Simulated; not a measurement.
# Te_O in BiPO4 (P2_1/m), charge −1

How does the lattice of BiPO4 (P2_1/m) respond to Te_O at charge −1, and which states lie at the filling edge? The model is a cell of 72 host atoms with 1 O taken out and 1 Te put in.

Calculated with an electronic-structure code; plane-wave PAW DFT, PBEsol; relaxation and single points of a defect supercell at fixed charge in a uniform background.

**1. Starting point**

The cell holds 72 atoms: 12 Bi, 12 P, 47 O and 1 Te. Cell: a = 11.875 Å, b = 8.609 Å, c = 9.460 Å, α = 87.0°, β = 94.4°, γ = 85.9°. It derives from BiPO4 (space group P2_1/m). Nearest the centre at fractional (0.638, 0.612, 0.659): Te71 at 0.00 Å, P47 at 1.54 Å, Bi6 at 2.42 Å, O53 at 2.47 Å, O56 at 2.57 Å, O59 at 2.57 Å, Bi42 at 2.68 Å, O57 at 2.87 Å. The cell carries charge −1.

The host's dielectric constants go in as inputs: (4.41, 4.08, 4.45) for the electrons alone, principal values (15.83, 29.24, 75.95) with the ions, from a response run on this crystal (DFPT, PBEsol) at that run's own cell.

The cell's shortest repeat is 8.6 Å.

The total moment is held at 1 μB.

**2. Relaxation, PBEsol**

Each atom starts 0.05 Å or so off its site in a random direction. Forces are taken at one point at (¼, ¼, ¼). The cell holds 1 electron more than the neutral one, with a uniform background that keeps it neutral on the whole. The electron count is odd, so at least one spin is unpaired; this run locks the moment at 1 μB.

Input file qm1_M1.relax/input.yaml:

```yaml
crystal:
  lattice:
    - [9.44390694, 7.19842271, -0.04803757]
    - [-4.72195347, 7.19842271, 0.02401879]
    - [-0.85945361, 0.0, 9.42134365]
  atoms:
    - { symbol: Bi, position: [0.29538225, 0.45461775, 0.06678718] }
    - { symbol: Bi, position: [0.62871558, 0.12128442, 0.06678718] }
    - { symbol: Bi, position: [0.96204891, 0.78795109, 0.06678718] }
    - { symbol: Bi, position: [0.03795109, 0.21204891, 0.43321282] }
    - { symbol: Bi, position: [0.37128442, 0.87871558, 0.43321282] }
    - { symbol: Bi, position: [0.70461775, 0.54538225, 0.43321282] }
    - { symbol: P, position: [0.13639872, 0.61360128, 0.32707914] }
    - { symbol: P, position: [0.46973205, 0.28026795, 0.32707914] }
    - { symbol: P, position: [0.80306538, 0.94693462, 0.32707914] }
    - { symbol: P, position: [0.19693462, 0.05306538, 0.17292086] }
    - { symbol: P, position: [0.53026795, 0.71973205, 0.17292086] }
    - { symbol: P, position: [0.86360128, 0.38639872, 0.17292086] }
    - { symbol: O, position: [0.1315654, 0.45024446, 0.40500711] }
    - { symbol: O, position: [0.46489873, 0.11691113, 0.40500711] }
    - { symbol: O, position: [0.79823207, 0.7835778, 0.40500711] }
    - { symbol: O, position: [0.18534699, 0.06465301, 0.33344211] }
    - { symbol: O, position: [0.51868032, 0.73131968, 0.33344211] }
    - { symbol: O, position: [0.85201366, 0.39798634, 0.33344211] }
    - { symbol: O, position: [0.08964118, 0.99216869, 0.09499289] }
    - { symbol: O, position: [0.42297451, 0.65883536, 0.09499289] }
    - { symbol: O, position: [0.75630784, 0.32550202, 0.09499289] }
    - { symbol: O, position: [0.20176793, 0.2164222, 0.09499289] }
    - { symbol: O, position: [0.53510127, 0.88308887, 0.09499289] }
    - { symbol: O, position: [0.8684346, 0.54975554, 0.09499289] }
    - { symbol: O, position: [0.24369216, 0.67449798, 0.40500711] }
    - { symbol: O, position: [0.57702549, 0.34116464, 0.40500711] }
    - { symbol: O, position: [0.91035882, 0.00783131, 0.40500711] }
    - { symbol: O, position: [0.14798634, 0.60201366, 0.16655789] }
    - { symbol: O, position: [0.48131968, 0.26868032, 0.16655789] }
    - { symbol: O, position: [0.81465301, 0.93534699, 0.16655789] }
    - { symbol: O, position: [0.02889477, 0.72110523, 0.34119355] }
    - { symbol: O, position: [0.3622281, 0.3877719, 0.34119355] }
    - { symbol: O, position: [0.69556144, 0.05443856, 0.34119355] }
    - { symbol: O, position: [0.30443856, 0.94556144, 0.15880645] }
    - { symbol: O, position: [0.6377719, 0.6122281, 0.15880645] }
    - { symbol: O, position: [0.97110523, 0.27889477, 0.15880645] }
    - { symbol: Bi, position: [0.29538225, 0.45461775, 0.56678718] }
    - { symbol: Bi, position: [0.62871558, 0.12128442, 0.56678718] }
    - { symbol: Bi, position: [0.96204891, 0.78795109, 0.56678718] }
    - { symbol: Bi, position: [0.03795109, 0.21204891, 0.93321282] }
    - { symbol: Bi, position: [0.37128442, 0.87871558, 0.93321282] }
    - { symbol: Bi, position: [0.70461775, 0.54538225, 0.93321282] }
    - { symbol: P, position: [0.13639872, 0.61360128, 0.82707914] }
    - { symbol: P, position: [0.46973205, 0.28026795, 0.82707914] }
    - { symbol: P, position: [0.80306538, 0.94693462, 0.82707914] }
    - { symbol: P, position: [0.19693462, 0.05306538, 0.67292086] }
    - { symbol: P, position: [0.53026795, 0.71973205, 0.67292086] }
    - { symbol: P, position: [0.86360128, 0.38639872, 0.67292086] }
    - { symbol: O, position: [0.1315654, 0.45024446, 0.90500711] }
    - { symbol: O, position: [0.46489873, 0.11691113, 0.90500711] }
    - { symbol: O, position: [0.79823207, 0.7835778, 0.90500711] }
    - { symbol: O, position: [0.18534699, 0.06465301, 0.83344211] }
    - { symbol: O, position: [0.51868032, 0.73131968, 0.83344211] }
    - { symbol: O, position: [0.85201366, 0.39798634, 0.83344211] }
    - { symbol: O, position: [0.08964118, 0.99216869, 0.59499289] }
    - { symbol: O, position: [0.42297451, 0.65883536, 0.59499289] }
    - { symbol: O, position: [0.75630784, 0.32550202, 0.59499289] }
    - { symbol: O, position: [0.20176793, 0.2164222, 0.59499289] }
    - { symbol: O, position: [0.53510127, 0.88308887, 0.59499289] }
    - { symbol: O, position: [0.8684346, 0.54975554, 0.59499289] }
    - { symbol: O, position: [0.24369216, 0.67449798, 0.90500711] }
    - { symbol: O, position: [0.57702549, 0.34116464, 0.90500711] }
    - { symbol: O, position: [0.91035882, 0.00783131, 0.90500711] }
    - { symbol: O, position: [0.14798634, 0.60201366, 0.66655789] }
    - { symbol: O, position: [0.48131968, 0.26868032, 0.66655789] }
    - { symbol: O, position: [0.81465301, 0.93534699, 0.66655789] }
    - { symbol: O, position: [0.02889477, 0.72110523, 0.84119355] }
    - { symbol: O, position: [0.3622281, 0.3877719, 0.84119355] }
    - { symbol: O, position: [0.69556144, 0.05443856, 0.84119355] }
    - { symbol: O, position: [0.30443856, 0.94556144, 0.65880645] }
    - { symbol: Te, position: [0.6377719, 0.6122281, 0.65880645] }
    - { symbol: O, position: [0.97110523, 0.27889477, 0.65880645] }
  host:
    repeats: [1, 1, 2]
    atoms:
      - { symbol: Bi, position: [0.29538225, 0.45461775, 0.13357436] }
      - { symbol: Bi, position: [0.62871558, 0.12128442, 0.13357436] }
      # ... 34 more atoms of the perfect host
total_charge: -1
basis:
  ecutwfc: 420
  xc_grid: 2
hamiltonian:
  xc: pbesol
kpoints:
  mp_grid: { grid: [1, 1, 1], shift: [0.25, 0.25, 0.25] }
magnetization:
  spin_polarized: true
  initial_magnetization: 1
  spin_locking: { lock_magnetization: hard }
scf:
  occupations: { method: fixed }
  max_iter: 60
output:
  forces: true
  charged_corrections:
    epsilon: [4.41, 4.08, 4.45]
    static_epsilon: [[43.13, 0.0, -29.93], [0.0, 29.24, 0.0], [-29.93, 0.0, 48.65]]
    defect_position: [0.637772, 0.612228, 0.658806]
relax:
  f_tol: 0.02
  max_steps: 80
  random_displacement: { amplitude: 0.05, seed: 9699 }
checkpoint:
  write: "../qm1_M1.relax.run"
  compress: false
  write_wavefunctions: true
  write_every: 100000
```

Launch:

```sh
dft run input.yaml --threads 4 --pin off --max-ram 7536MiB --backend cpu --events-out ev --progress --plain --runs-dir out
```

Numbers of over 12 decimals in the logs are rounded to 6 here.

Log:

```text
[... repeated set-up lines and file paths are left out, and long positions are rounded to six places ...]
Engine: dft, aarch64-unknown-linux-gnu
Pseudopotentials: kind: paw
Pseudopotential: Bi, paw, valence charge 15, recommended cutoff 420 eV (normal), Bi.paw
Pseudopotential: P, paw, valence charge 5, recommended cutoff 420 eV (normal), P.paw
Pseudopotential: O, paw, valence charge 6, recommended cutoff 420 eV (normal), O.paw
Pseudopotential: Te, paw, valence charge 16, recommended cutoff 420 eV (normal), Te.paw
Functional definition: PBEsol
  exchange = pbesol_x
  correlation = pbesol_c
Crystal: 72 atoms, lattice volume = 960.266 Å³
Basis set: ecut = 420 eV, 18785 PW (Γ), exchange–correlation on 160×120×128 points (8 copies of the dense FFT grid, shifted against one another)
Bands: 342, of which v1, the nominal top of the filled ones, is band 270 counted from 1 (269 counted from 0)
Symmetry: 1 space group operations
k-points: 1
Non-local potential: Bi, projectors of the file, l = 0: 2, l = 1: 2, l = 2: 2, l = 3: 2
Non-local potential: P, projectors of the file, l = 0: 2, l = 1: 2, l = 2: 2
Non-local potential: O, projectors of the file, l = 0: 2, l = 1: 2, l = 2: 1
Non-local potential: Te, projectors of the file, l = 0: 2, l = 1: 2, l = 2: 2, l = 3: 2
PAW form: soft (Blöchl's): semilocal exchange-correlation on the pseudo side does not see the compensation charge
PAW frozen core: Bi, regenerated for the run's functional, and the local potential with it (the file was generated under x = pbe(κ = 0.804, μ = 0.219515), c = pbe(β = 0.066725))
PAW frozen core: P, regenerated for the run's functional, and the local potential with it (the file was generated under x = pbe(κ = 0.804, μ = 0.219515), c = pbe(β = 0.066725))
PAW frozen core: O, regenerated for the run's functional, and the local potential with it (the file was generated under x = pbe(κ = 0.804, μ = 0.219515), c = pbe(β = 0.066725))
PAW frozen core: Te, regenerated for the run's functional, and the local potential with it (the file was generated under x = pbe(κ = 0.804, μ = 0.219515), c = pbe(β = 0.066725))
PAW one-centre angular grid: Bi, 590 points (default); XC on 64 Gauss nodes
PAW one-centre angular grid: P, 110 points (default); XC on 64 Gauss nodes
PAW one-centre angular grid: O, 110 points (default); XC on 64 Gauss nodes
PAW one-centre angular grid: Te, 590 points (default); XC on 64 Gauss nodes
Initial density: superposition of atomic densities (chi_scale 0.1, normalization cell, long waves kept (reshape's long-wave potential 0.75 eV rms))
Starting moments: Σ|m| = 1 μB on 72 of 72 sites
Initial wavefunctions: pseudopotential atomic-orbital guess
Functional: x = pbesol(κ = 0.804, μ = 0.123457), c = pbesol(β = 0.046)
SCF iter   1: F=—  HF=-189047.273347 eV  |F-HF|=—  |Δ(HF+E_count)|=         —  Δρ=4.05e-2 (↑4.05e-2 ↓4.00e-2)  dr2=8.19e1  dr2_m=7.90e-2  M=1.000 μB ∫|m|=1.039 μB  β_m=0.30  ethr=3.10e-3  ⟨swp⟩=8.0  Hψ=2592  notcnv=0  defer=140
preconditioner: auto → Resta (q_TF=auto, 2.478 Å⁻¹)  ε∞=3.3  [insulator: Δε(μ)=0.413 eV  Ē_g=18.337 eV  n_scr=246 (ndim 8)  ℏωp=27.6 eV  f_vac=0.019  ε∞_Penn≈3.3]
spin=Collinear: Resta preconditioning applied to the charge; magnetization (m = ρ↑ − ρ↓) channel mixes plain (no charge-response kernel on spin).
SCF iter   2: F=—  HF=-189031.801720 eV  |F-HF|=—  |Δ(HF+E_count)|=    1.55e1  Δρ=2.43e-2 (↑2.43e-2 ↓2.40e-2)  dr2=2.64e1  dr2_m=2.72e-2  M=1.000 μB ∫|m|=1.316 μB  β_m=0.47  ethr=3.10e-3  ⟨swp⟩=4.5  Hψ=1296  notcnv=0  defer=141
SCF iter   3: F=—  HF=-189026.043390 eV  |F-HF|=—  |Δ(HF+E_count)|=    5.76e0  Δρ=9.03e-3 (↑9.03e-3 ↓8.20e-3)  dr2=2.09e0  dr2_m=4.76e-2  M=1.000 μB ∫|m|=1.082 μB  β_m=0.55  ethr=3.10e-3  ⟨swp⟩=4.5  Hψ=1578  notcnv=0  defer=137
SCF iter   4: F=—  HF=-189025.792148 eV  |F-HF|=—  |Δ(HF+E_count)|=   2.51e-1  Δρ=4.31e-3 (↑4.31e-3 ↓4.17e-3)  dr2=4.13e-1  dr2_m=8.26e-3  M=1.000 μB ∫|m|=1.038 μB  β_m=0.70  ethr=3.88e-4  ⟨swp⟩=3.5  Hψ=973  notcnv=0  defer=138
SCF iter   5: F=—  HF=-189025.828008 eV  |F-HF|=—  |Δ(HF+E_count)|=   3.59e-2  Δρ=1.60e-3 (↑1.60e-3 ↓1.45e-3)  dr2=8.52e-2  dr2_m=3.84e-4  M=1.000 μB ∫|m|=1.040 μB  β_m=0.65  ethr=7.65e-5  ⟨swp⟩=3.5  Hψ=990  notcnv=0  defer=141
SCF iter   6: F=—  HF=-189025.823773 eV  |F-HF|=—  |Δ(HF+E_count)|=   4.24e-3  Δρ=5.83e-4 (↑5.83e-4 ↓5.20e-4)  dr2=1.22e-2  dr2_m=9.94e-5  M=1.000 μB ∫|m|=1.038 μB  β_m=0.67  ethr=1.58e-5  ⟨swp⟩=3.5  Hψ=1128  notcnv=0  defer=141
SCF iter   7: F=—  HF=-189025.826564 eV  |F-HF|=—  |Δ(HF+E_count)|=   2.79e-3  Δρ=1.98e-4 (↑1.98e-4 ↓1.92e-4)  dr2=1.49e-3  dr2_m=7.85e-6  M=1.000 μB ∫|m|=1.039 μB  β_m=0.74  ethr=2.26e-6  ⟨swp⟩=3.0  Hψ=886  notcnv=0  defer=141
SCF iter   8: F=—  HF=-189025.827887 eV  |F-HF|=—  |Δ(HF+E_count)|=   1.32e-3  Δρ=1.03e-4 (↑1.00e-4 ↓1.03e-4)  dr2=3.73e-4  dr2_m=3.63e-7  M=1.000 μB ∫|m|=1.040 μB  β_m=0.69  ethr=2.76e-7  ⟨swp⟩=3.0  Hψ=1138  notcnv=0  defer=137
SCF iter   9: F=—  HF=-189025.827992 eV  |F-HF|=—  |Δ(HF+E_count)|=   1.05e-4  Δρ=3.47e-5 (↑3.47e-5 ↓3.35e-5)  dr2=4.97e-5  dr2_m=2.97e-7  M=1.000 μB ∫|m|=1.040 μB  β_m=0.69  ethr=6.91e-8  ⟨swp⟩=3.0  Hψ=1052  notcnv=0  defer=137
SCF iter  10: F=-189025.828013 eV  HF=-189025.828010 eV  |F-HF|=3.30e-6  |Δ(HF+E_count)|=   1.76e-5  Δρ=1.17e-5 (↑1.17e-5 ↓1.12e-5)  dr2=5.12e-6  dr2_m=5.28e-8  M=1.000 μB ∫|m|=1.040 μB  ethr=1.86e-9  ⟨swp⟩=5.5  Hψ=2312  notcnv=0
SCF 1 converged in 10 iterations: F = -189025.828013 eV  dr2 = 5.12e-6
  greatest PAW one-centre occupation: 1.009 electrons in one spin orbital (limit 2), on the Te atom at site 70 (counted from 0), in its partial waves of l = 2
relax step   1: F+E_penalty+E_count = -189025.82801336 eV  Δ(F+E_penalty+E_count) = +0.000e0 eV  max|allowed force component| = 9.012e1 eV/Å  Δτ_max = 0.0000 Å  (10 SCF iters, dr2 threshold 1.00e-5 eV, accepted)
[... the SCF cycles and remarks between the steps are left out from here to the last step ...]
relax step   2: F+E_penalty+E_count = -189044.18826042 eV  Δ(F+E_penalty+E_count) = -1.836e1 eV  max|allowed force component| = 2.089e1 eV/Å  Δτ_max = 0.1995 Å  (6 SCF iters, dr2 threshold 1.00e-4 eV, accepted)
relax step   3: F+E_penalty+E_count = -189049.49736754 eV  Δ(F+E_penalty+E_count) = -5.309e0 eV  max|allowed force component| = 7.002e0 eV/Å  Δτ_max = 0.1950 Å  (6 SCF iters, dr2 threshold 1.00e-4 eV, accepted)
relax step   4: F+E_penalty+E_count = -189051.82702415 eV  Δ(F+E_penalty+E_count) = -2.330e0 eV  max|allowed force component| = 2.124e0 eV/Å  Δτ_max = 0.1964 Å  (9 SCF iters, dr2 threshold 1.00e-4 eV, accepted)
[...]
relax step  12: F+E_penalty+E_count = -189052.93225752 eV  Δ(F+E_penalty+E_count) = -1.818e-2 eV  max|allowed force component| = 1.341e-1 eV/Å  Δτ_max = 0.0329 Å  (5 SCF iters, dr2 threshold 1.37e-5 eV, accepted)
relax step  13: F+E_penalty+E_count = -189052.93579322 eV  Δ(F+E_penalty+E_count) = -3.536e-3 eV  max|allowed force component| = 1.043e-1 eV/Å  Δτ_max = 0.0228 Å  (5 SCF iters, dr2 threshold 7.03e-6 eV, accepted)
relax step  14: F+E_penalty+E_count = -189052.93922845 eV  Δ(F+E_penalty+E_count) = -3.435e-3 eV  max|allowed force component| = 7.352e-2 eV/Å  Δτ_max = 0.0556 Å  (6 SCF iters, dr2 threshold 4.25e-6 eV, accepted)
relax step  15: F+E_penalty+E_count = -189052.86562693 eV  Δ(F+E_penalty+E_count) = +7.360e-2 eV  max|allowed force component| = 4.083e-1 eV/Å  Δτ_max = 0.1273 Å  (7 SCF iters, dr2 threshold 2.69e-6 eV, rejected (line search))
relax step  16: F+E_penalty+E_count = -189052.94173275 eV  Δ(F+E_penalty+E_count) = -2.504e-3 eV  max|allowed force component| = 4.262e-2 eV/Å  Δτ_max = 0.0418 Å  (9 SCF iters, accepted)
relax step  17: F+E_penalty+E_count = -189052.94260555 eV  Δ(F+E_penalty+E_count) = -8.728e-4 eV  max|allowed force component| = 4.040e-2 eV/Å  Δτ_max = 0.0133 Å  (6 SCF iters, dr2 threshold 6.10e-7 eV, accepted)
relax step  18: F+E_penalty+E_count = -189052.94363391 eV  Δ(F+E_penalty+E_count) = -1.028e-3 eV  max|allowed force component| = 5.058e-2 eV/Å  Δτ_max = 0.0139 Å  (6 SCF iters, dr2 threshold 5.48e-7 eV, accepted)
relax step  19: F+E_penalty+E_count = -189052.94395074 eV  Δ(F+E_penalty+E_count) = -3.168e-4 eV  max|allowed force component| = 8.046e-2 eV/Å  Δτ_max = 0.0207 Å  (6 SCF iters, dr2 threshold 2.30e-6 eV, accepted)
relax step  20: F+E_penalty+E_count = -189052.94443893 eV  Δ(F+E_penalty+E_count) = -4.882e-4 eV  max|allowed force component| = 5.158e-2 eV/Å  Δτ_max = 0.0026 Å  (4 SCF iters, dr2 threshold 6.47e-6 eV, accepted)
relax step  21: F+E_penalty+E_count = -189052.94463476 eV  Δ(F+E_penalty+E_count) = -1.958e-4 eV  max|allowed force component| = 3.276e-2 eV/Å  Δτ_max = 0.0028 Å  (4 SCF iters, dr2 threshold 1.09e-6 eV, accepted)
relax step  22: F+E_penalty+E_count = -189052.94478655 eV  Δ(F+E_penalty+E_count) = -1.518e-4 eV  max|allowed force component| = 1.580e-2 eV/Å  Δτ_max = 0.0044 Å  (5 SCF iters, dr2 threshold 4.33e-7 eV, accepted)
iter 1 solved again at ethr=3.30e-11 eV; its pass at ethr=3.10e-3 eV (dr2=1.78e-7 eV) is discarded
SCF iter   1: F=—  HF=-189052.944786 eV  |F-HF|=—  |Δ(HF+E_count)|=         —  Δρ=2.44e-6 (↑2.44e-6 ↓2.43e-6)  dr2=1.78e-7  dr2_m=1.10e-10  M=1.000 μB ∫|m|=1.047 μB  β_m=0.30  ethr=3.30e-11  ⟨swp⟩=1.0  Hψ=1620  notcnv=0  defer=138
SCF iter   2: F=-189052.944787 eV  HF=-189052.944786 eV  |F-HF|=7.95e-8  |Δ(HF+E_count)|=   4.24e-8  Δρ=1.76e-6 (↑1.76e-6 ↓1.76e-6)  dr2=9.92e-8  dr2_m=6.78e-11  M=1.000 μB ∫|m|=1.047 μB  ethr=1.86e-11  ⟨swp⟩=2.0  Hψ=1556  notcnv=0
SCF 23 converged in 2 iterations: F = -189052.944787 eV  dr2 = 9.92e-8
relax step  23: F+E_penalty+E_count = -189052.94478658 eV  Δ(F+E_penalty+E_count) = -2.148e-8 eV  max|allowed force component| = 1.577e-2 eV/Å  Δτ_max = 0.0000 Å  (2 SCF iters, accepted)
NSCF: frozen V_eff on 1 k-points
the band table was solved once a step of the walk had ended and its energy, with any forces and stress, was formed, with the checks that follow a solve (3075 applications of the Hamiltonian). They found nothing against the state; [...]
SCF converged after 2 iterations
Magnetization: 1.0000 μB (270.0000 up, 269.0000 down)
Absolute magnetization: 1.0555 μB (∫|ρ↑−ρ↓|, with the PAW one-centre terms)
Spin contamination: 0.0017 ħ² per cell (⟨S²⟩ above its minimum at these occupations)
Per-site moments (μB) at R_I (Å): [(0.000165521, 0.960316), (0.00274283, 0.943320), (0.000816139, 0.955210), [... 69 left out ...]
Free energy (F): -189052.944787 eV
Harris-Foulkes:  -189052.944786 eV  (|F-HF|=7.95e-8)
Internal energy: -189052.944787 eV  (E = F + TS)
E sigma→0 (E₀):  -189052.944787 eV
Fermi energy:    10.463981 (↑ 10.463981, ↓ 8.019979) eV
--- Per-component energies (eV) ---
  E_band       = -2063.334760
  E_kinetic    = 13074.244956
  E_local      = -37969.876818  (includes V_loc(G=0)·N_el)
  E_nonlocal   = 9143.565392
  E_hartree    = 13173.139337
  E_xc         = -6152.203017
  E_vxc        = -7041.638574  (∫ρ·V_xc dr)
  E_paw        = -144517.439872  (= ΣΔE_a)
  E_vpaw       = -5616.017464  (= ΣTr[D̂ρ^β])
  E_aug_tail   = 0.110080  (compensation charges beyond the density's cutoff)
  E_ewald      = -35808.148372
  E_core_change = 3.663526  (= ΣΔE_core)
  E_smearing   = -0.000000  (= −TS)
  E_closure    = 0.000000  (closes the sum)
  E_deformation_potential = -14.788610  (in the stress; not in F)
  Σ components = -189052.944787   (vs F -189052.944787, Δ=0.00e0)
--- Forces (eV/Å), atoms counted from 1 ---
  atom   1  Bi     0.00153240    -0.00070382    -0.00141187
  atom   2  Bi    -0.00166416    -0.00422837    -0.00281114
  [... 3 atoms left out ...]
  atom   6  Bi    -0.00073738     0.00144198     0.00134488
  [... 35 atoms left out ...]
  atom  42  Bi    -0.00268274    -0.00036019    -0.00266624
  [... 4 atoms left out ...]
  atom  47  P     -0.00145425     0.01577315    -0.00457219
  atom  48  P      0.00103449    -0.00086034     0.00545184
  [... 4 atoms left out ...]
  atom  53  O     -0.00283800    -0.00882722     0.00320036
  [... 2 atoms left out ...]
  atom  56  O     -0.00210249    -0.00445582     0.00407908
  atom  57  O      0.00148022     0.00130525    -0.00121832
  [... 1 atom left out ...]
  atom  59  O      0.00476779    -0.00501578    -0.00062995
  atom  60  O     -0.00168572     0.00148549    -0.00191679
  [... 10 atoms left out ...]
  atom  71  Te    -0.00081652     0.00148547    -0.00174333
  [... 1 atom left out ...]
  max |Σ_I F_I| component: 7.04e-5 eV/Å
--- Charged-cell corrections in eV (Makov–Payne, q = -1.000 e, ε = [[43.130, 0.000, -29.930], [0.000, 29.240, 0.000], [-29.930, 0.000, 48.650]]) ---
  F (periodic)     = -189052.944787  (uncorrected; the corrections below are reported, never added to it)
  E_corr1          = +0.062602  (monopole, q²α_M/2ε̄L, of the cell on which ε is isotropic)
  F Makov-Payne    = -189052.882184  (F + E_corr1; no measured alignment; for a localised charge, not one spread in a band: unchecked)
  no potential alignment in this run, which stands beside a crystal: run the host's input off dft write-host-input, and read the two finished runs by dft place-levels (neither reads a slab, a wire or a sheet, whose cell leaves a vacuum)
--- Band table (eV) ---
  k-point 0 ↑: bands = ["-27.3998", "-27.3640", "-27.2703", "-27.1702", [... 334 left out ...] "17.1100", "17.1565", "17.1929", "17.2267"]
  k-point 0 ↓: bands = ["-27.3995", "-27.3629", "-27.2702", "-27.1712", [... 334 left out ...] "17.1231", "17.1765", "17.2087", "17.2435"]
--- Relaxed structure (23 steps of the walk, 22 accepted, 0 SCFs on fresh bases) ---
  F+E_penalty+E_count = -189052.94478658 eV   max|allowed force component| = 1.577e-2 eV/Å
  atoms:
    - { symbol: Bi, position: [0.298886, 0.455850, 0.062239] }
    - { symbol: Bi, position: [0.629633, 0.116201, 0.065233] }
    [... 3 atoms left out ...]
    - { symbol: Bi, position: [0.734671, 0.540700, 0.389465] }
    [... 35 atoms left out ...]
    - { symbol: Bi, position: [0.694010, 0.552501, 0.945106] }
    [... 4 atoms left out ...]
    - { symbol: P, position: [0.500254, 0.759533, 0.675695] }
    - { symbol: P, position: [0.881007, 0.378149, 0.668383] }
    [... 4 atoms left out ...]
    - { symbol: O, position: [0.503656, 0.791999, 0.832792] }
    [... 2 atoms left out ...]
    - { symbol: O, position: [0.386007, 0.705209, 0.611370] }
    - { symbol: O, position: [0.774070, 0.310240, 0.600222] }
    [... 1 atom left out ...]
    - { symbol: O, position: [0.526029, 0.902800, 0.581136] }
    - { symbol: O, position: [0.894460, 0.531874, 0.577278] }
    [... 10 atoms left out ...]
    - { symbol: Te, position: [0.624398, 0.541231, 0.652284] }
    [... 1 atom left out ...]
```

Wall time 10 min (4 threads of Arm Neoverse V2, shared host); peak memory 3.2 GiB; 41 min of CPU time.

(Part 1 of 2 ends here.)

[Logs are printed without paths, hosts, clocks, repeated set-up lines and the standing remarks that a program may print on its own settings, such as how far it seeks lower states.]

[Hosts, paths, dates, database ids (printed as entryN), source tags and the programs' standing remarks are cut or masked in the printed files.]

[A defect's name tells the site on which it was built; relaxed atoms can leave that site.]

[For some hosts the program warned that the k-mesh of the response run may be too coarse for force constants and the static dielectric constant; such warnings are not shown here.]
